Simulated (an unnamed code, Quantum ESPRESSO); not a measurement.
# BN (P6_3mc): modes at Γ and the response to a field, part 3 of 4

Aim: the zone-centre modes of BN (P6_3mc).

Quantum ESPRESSO 7.5; DFT PBE, scalar-relativistic, plane waves, PseudoDojo norm-conserving pseudopotentials.

So far. Step 5 (Linear response at Γ): The acoustic modes at Γ come out as far as 3.8 cm⁻¹ from zero, where they should vanish, a small numerical error; the Born charges miss their sum rule by 0.0025 e, which is good. Step 6 (Modes with the sum rule): The rule moves no optical mode by more than 0.1 cm⁻¹. The relaxed cell has a = 2.552, c = 4.220 Å (conventional setting).

**8. Sum rules set otherwise (asr no)**

Without the rule the raw error of the acoustic modes shows.

Contents of dynmat.in:

```
&input
   fildyn = 'g.dyn'
   asr = 'no'
   fileig = 'dynmat.eig'
   lperm = .true.
/
```

Run with:

```
$ dynmat.x -in dynmat.in > dynmat.out
```

Output:

```text
[banner, memory and clock lines left out]
Program DYNMAT v.7.5

     Reading Dynamical Matrix from file g.dyn
     ...Force constants read
     ...epsilon and Z* read
     A direction for q was not specified:TO-LO splitting will be absent

     Polarizability (A^3 units)
     multiply by 0.457394 for Clausius-Mossotti correction
         6.642669   -0.000000    0.000000
         0.000000    6.642669   -0.000000
         0.000000   -0.000000    6.937132

     IR activities are in (D/A)^2/amu units

# mode   [cm-1]    [THz]      IR
    1     -0.57   -0.0169    0.0000
    2      3.81    0.1141    0.0000
    3      3.81    0.1141    0.0000
    4    474.03   14.2111    0.0000
    5    474.03   14.2111    0.0000
    6    945.94   28.3586    0.0000
    7    945.94   28.3586    0.0000
    8    956.33   28.6700    0.0000
    9   1012.00   30.3391   28.5724
   10   1045.83   31.3532   25.7736
   11   1045.83   31.3532   25.7736
   12   1114.98   33.4263    0.0000

Electronic dielectric permittivity tensor (relative, adimensional)
         4.507068   -0.000000    0.000000
         0.000000    4.507068   -0.000000
         0.000000   -0.000000    4.662533

 ... with zone-center polar mode contributions
         6.618600   -0.000000    0.000000
        -0.000000    6.618600   -0.000000
         0.000000   -0.000000    7.162458

18 [cm-1]
[end of the log left out, with the tail of the file of modes that dynmat.x writes under the same name]
```

Read from the output:

```yaml
largest_acoustic_frequency_at_the_zone_centre_before_the_sum_rule: 3.81 cm⁻¹
mean_static_dielectric_constant: 6.800
```

Zone-centre frequencies as printed; negative means imaginary. Modes:

```tsv
mode	frequency (cm⁻¹)
1	-0.57
2	3.81
3	3.81
4	474
5	474
6	945.9
7	945.9
8	956.3
9	1012
10	1046
11	1046
12	1115
```

Against the first rule no mode moves by more than 3.9 cm⁻¹.

**9. Modes along a direction of q (1 0 0)**

A longitudinal polar mode sets up a macroscopic field that stiffens it; the term hangs on the direction from which q goes to zero.

Contents of dynmat.in:

```
&input
   fildyn = 'g.dyn'
   asr = 'simple'
   fileig = 'dynmat.eig'
   q(1) = 1.0
   q(2) = 0.0
   q(3) = 0.0
/
```

Run with:

```
$ dynmat.x -in dynmat.in > dynmat.out
```

Output:

```text
[banner, memory and clock lines left out]
Program DYNMAT v.7.5

     Reading Dynamical Matrix from file g.dyn
     ...Force constants read
     ...epsilon and Z* read

     Polarizability (A^3 units)
     multiply by 0.457394 for Clausius-Mossotti correction
         6.642669   -0.000000    0.000000
         0.000000    6.642669   -0.000000
         0.000000   -0.000000    6.937132

     IR activities are in (D/A)^2/amu units

# mode   [cm-1]    [THz]      IR
    1     -0.00   -0.0000    0.0000
    2      0.00    0.0000    0.0000
    3      0.00    0.0000    0.0000
    4    474.01   14.2106    0.0000
    5    474.01   14.2106    0.0000
    6    945.93   28.3584    0.0000
    7    945.93   28.3584    0.0000
    8    956.33   28.6700    0.0000
    9   1012.00   30.3391   28.5719
   10   1045.83   31.3530   25.7759
   11   1114.98   33.4263    0.0000
   12   1267.37   37.9947   25.7759

[end of the log left out, with the tail of the file of modes that dynmat.x writes under the same name]
```

Numbers from this step:

- highest mode moved by the LO-TO term: 1267 cm⁻¹

Zone-centre frequencies as printed; negative means imaginary. Modes:

```tsv
mode	frequency (cm⁻¹)
1	0
2	0
3	0
4	474
5	474
6	945.9
7	945.9
8	956.3
9	1012
10	1046
11	1115
12	1267
```

The field moves one mode, from 1046 to 1267 cm⁻¹; the others stay.

**10. Modes along a direction of q (0 0 1)**

Contents of dynmat.in:

```
&input
   fildyn = 'g.dyn'
   asr = 'simple'
   fileig = 'dynmat.eig'
   q(1) = 0.0
   q(2) = 0.0
   q(3) = 1.0
/
```

Run with:

```
$ dynmat.x -in dynmat.in > dynmat.out
```

Output:

```text
[banner, memory and clock lines left out]
Program DYNMAT v.7.5

     Reading Dynamical Matrix from file g.dyn
     ...Force constants read
     ...epsilon and Z* read

     Polarizability (A^3 units)
     multiply by 0.457394 for Clausius-Mossotti correction
         6.642669   -0.000000    0.000000
         0.000000    6.642669   -0.000000
         0.000000   -0.000000    6.937132

     IR activities are in (D/A)^2/amu units

# mode   [cm-1]    [THz]      IR
    1     -0.00   -0.0000    0.0000
    2      0.00    0.0000    0.0000
    3      0.00    0.0000    0.0000
    4    474.01   14.2106    0.0000
    5    474.01   14.2106    0.0000
    6    945.93   28.3584    0.0000
    7    945.93   28.3584    0.0000
    8    956.33   28.6700    0.0000
    9   1045.83   31.3530   25.7759
   10   1045.83   31.3530   25.7759
   11   1114.98   33.4263    0.0000
   12   1254.30   37.6030   28.5719

[end of the log left out, with the tail of the file of modes that dynmat.x writes under the same name]
```

Numbers from this step:

* highest mode moved by the LO-TO term: 1254 cm⁻¹

Zone-centre frequencies as printed; negative means imaginary. Modes:

```tsv
mode	frequency (cm⁻¹)
1	0
2	0
3	0
4	474
5	474
6	945.9
7	945.9
8	956.3
9	1046
10	1046
11	1115
12	1254
```

The field moves one mode, from 1012 to 1254 cm⁻¹; the others stay.

**11. The LO-TO splitting (1 1 1)**

Contents of dynmat.in:

```
&input
   fildyn = 'g.dyn'
   asr = 'simple'
   fileig = 'dynmat.eig'
   q(1) = 1.0
   q(2) = 1.0
   q(3) = 1.0
/
```

Run with:

```
$ dynmat.x -in dynmat.in > dynmat.out
```

Output:

```text
[banners, grids, parts of the stress and lines that vanish by symmetry left out]
[banner, memory and clock lines left out]
Program DYNMAT v.7.5

     Reading Dynamical Matrix from file g.dyn
     ...Force constants read
     ...epsilon and Z* read

     Polarizability (A^3 units)
     multiply by 0.457394 for Clausius-Mossotti correction
         6.642669   -0.000000    0.000000
         0.000000    6.642669   -0.000000
         0.000000   -0.000000    6.937132

     IR activities are in (D/A)^2/amu units

# mode   [cm-1]    [THz]      IR
    1     -0.00   -0.0000    0.0000
    2     -0.00   -0.0000    0.0000
[...]
11   1114.98   33.4263    0.0000
   12   1263.30   37.8727   26.6133

[end of the log left out, with the tail of the file of modes that dynmat.x writes under the same name]
```

Read from the output:

```yaml
highest_mode_moved_by_the_lo_to_term: 1263 cm⁻¹
```

Zone-centre frequencies as printed; negative means imaginary. Modes:

```tsv
mode	frequency (cm⁻¹)
1	0
2	0
3	0
4	474
5	474
6	945.9
7	945.9
8	956.3
9	1023
10	1046
11	1115
12	1263
```

The field moves 2 modes; the highest of them now lies at 1263 cm⁻¹, where the highest that moved away lay at 1046.

(Continued in part 4 of 4.)

[Host names and launcher messages were left out of these logs when they were recorded.]

[Logs are printed without paths, hosts, clocks, repeated set-up lines and the standing remarks that a program may print on its own settings, such as how far it seeks lower states.]

[Hosts, paths, dates, database ids (printed as entryN), source tags and the programs' standing remarks are cut or masked in the printed files.]
